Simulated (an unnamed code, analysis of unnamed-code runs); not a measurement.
Computed results, one entry a study.

## VBrO (Pmmn): a line between two V sites for an added electron

The cell holds 48 atoms: 16 V, 16 Br and 16 O. Its edges and angles: a = 10.210 Å, b = 10.210 Å, c = 8.711 Å, α = 90.0°, β = 90.0°, γ = 84.2°. It derives from VBrO (space group Pmmn). Nearest the centre at fractional (0.375, 0.625, 0.603): O22 at 1.26 Å, V39 at 1.70 Å, V16 at 1.71 Å, Br20 at 1.90 Å, V14 at 2.60 Å, V37 at 2.60 Å, O12 at 2.62 Å, O47 at 2.62 Å. The cell carries charge −1.

* method: plane-wave PAW DFT, PBEsol+U; relaxation of all atoms of a supercell at fixed charge in a uniform background (and 3 further levels or steps)
* program: the unnamed code and analysis of the unnamed code runs 0.2.0
* settings of one run: cutoff 420 eV, 1×1×1 k-mesh, smearing width 0.01 eV, sites (38, 15), host order antiferromagnetic in the unit cell, high spin, cell from the host's, relaxed in a run of its own, Hubbard terms V d U_eff 4 eV
* cost: 14 runs, 15 min in all on 4 threads of Arm Neoverse V1, shared host (the runs of this entry)
* notes: In doubt: warnings of the run leave room for a lower electronic state (unnamed code), so energies may not be the lowest and differences between runs may mislead. The cell carries charge −1 in a uniform background. The run is spin-polarised, with a total moment of -1.00 μB a cell (absolute 34.82). One k-point samples the zone, so gaps and level spacings can miss the band edges. A straight line need not be the lowest path, so the true barrier at this U can be lower, or higher if the ends can still break their symmetry. The magnetic order was assumed and need not be the ground state. The total moment is locked, so a carrier of the other spin direction was not tried. Limits: sampling at the zone centre alone can move energies of charged and open-shell states by tenths of an eV or more in cells of this size; the images are only 8.7 Å apart; gap and trapping depend on the U chosen (V d 4.0 eV).
* barrier forward: 0.18 eV
* barrier backward: 0.18 eV
* distance of the two sites without the carrier: 3.42 Å
* carrier at the midpoint: on one site

On this line the electron must cross 0.18 eV to hop 3.42 Å; both ends have the same energy within 0.005 eV. At the midpoint the lowest state found keeps the carrier on one site, so the two localised curves cross in a cusp. This suggests weak coupling and a hop slower than the barrier alone implies, though U itself penalises the shared state.

[Hosts, paths, dates, database ids (printed as entryN), source tags and the programs' standing remarks are cut or masked in the printed files.]
